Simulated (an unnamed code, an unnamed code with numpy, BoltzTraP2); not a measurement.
## HfO2: electron mobility, acoustic against temperature, fitted and tested on a withheld row

System: HfO2, 4 Hf and 8 O in the cell, space group P2_1/c. Cell as run: a = 5.118, b = 5.186, c = 5.284 Å, angles 90.0, 99.4, 90.0°, 12 atoms. From the study “HfO2: polar coupling, polarons and model mobilities”.

Method: DFT PBEsol, scalar-relativistic, plane waves, PAW (unnamed code). Settings shared by all rows: cutoff 420 eV. The continuum model cannot tell whether a carrier traps itself on a few atoms, as holes do in many halides and oxides. Two models stand side by side: the polaron model dresses the carrier and counts polar modes alone, while the relaxation-time model keeps the bare mass and adds acoustic and impurity scattering, so their mobilities need not agree. Hellwarth's formula also reads low where kT is well under the phonon energy, by about 3kT/2ħω. These are closed-form models on parabolic, isotropic bands, good for trends.

Models at n = N_ionised = 1e16 cm^-3; no intervalley or optical deformation scattering.

The table, with one value held back:

```
temperature (K)  electron mobility, acoustic (cm²/Vs)
            100                                  2110
            150                                  1150
            200                                   744
            300                                   405
            400                                     ?
            500                                   188
            700                                   114
```

**Question.** Choose a law, fit it, and give the withheld electron mobility, acoustic (temperature = 400 K).

**Law.** Phonon-limited mobilities often follow a power of the temperature over a limited range, a straight line of ln μ against ln T. Only rows from 200 K up are used. In symbols, ln μ = c0 + c1 ln T, with electron mobility, acoustic in cm²/Vs.

**Fit.** Least squares on 4 rows: the means are 5.94195 for ln T and 5.64712 for ln μ; the sums about the means are Sxx = 0.916402 and Sxy = -1.37288. So c1 = Sxy/Sxx = -1.4981 and c0 = 5.64712 − c1 × 5.94195 = 14.549.

```
temperature (K)    ln T    ln μ  computed    fit  computed − fit
            200  5.2983  6.6120       744  743.7             0.3
            300  5.7038  6.0039       405  405.1            -0.1
            500  6.2146  5.2364       188  188.5            -0.5
            700  6.5511  4.7362       114  113.8             0.2
```

The exponent is c1 = -1.5, so μ goes as T^-1.5 over this range. This recovers the T^(−3/2) law that the deformation-potential formula has built in.

**Prediction.** At temperature = 400 K, ln T = 5.9915, the fit gives ln μ = 5.5731, so the law predicts 263.3 cm²/Vs. The computed value is 263 cm²/Vs, within one unit of its last digit of the prediction. The row lies between fitted rows, so this is an interpolation.

Wall times in the study that this comes from, which may hold more runs than are used here (PBEsol, HfO2, 12 atoms), all on 4 threads of Arm Neoverse V2, shared host:

| program | run | k-mesh | cutoff | dense mesh | runs | wall time |
| --- | --- | --- | --- | --- | --- | --- |
| unnamed code | SCF | 4×4×4 | 420 eV | – | 2 | 7 to 40 s each |
| unnamed code | relaxation of atoms | 6×6×6 | 420 eV | – | 1 | 2.1 min |
| unnamed code | SCF, dense-mesh levels and bands, from a saved state | 6×6×6 | 420 eV | 10×8×8 | 1 | 57 s |
| unnamed code | SCF and states at listed k-points, from a saved state | 6×6×6 | 420 eV | – | 1 | 41 s |
| BoltzTraP2 | BoltzTraP2 interpolation and integration | – | – | 10×8×8 | 1 | 4.1 s |
| unnamed code | relaxation of atoms and states at listed k-points | 4×4×4 | 420 eV | – | 8 | 28 to 45 s each |
| unnamed code | DFPT phonons | 6×6×6 | 420 eV | – | 1 | 17 min |

Each time is that of one step. Some steps read the files of earlier runs, which need not all be listed here.

[Launcher and loader lines and one remark on files are left out of these logs.]

[Logs are printed without paths, hosts, clocks, repeated set-up lines and the standing remarks that a program may print on its own settings, such as how far it seeks lower states.]

[Hosts, paths, dates, database ids (printed as entryN), source tags and the programs' standing remarks are cut or masked in the printed files.]
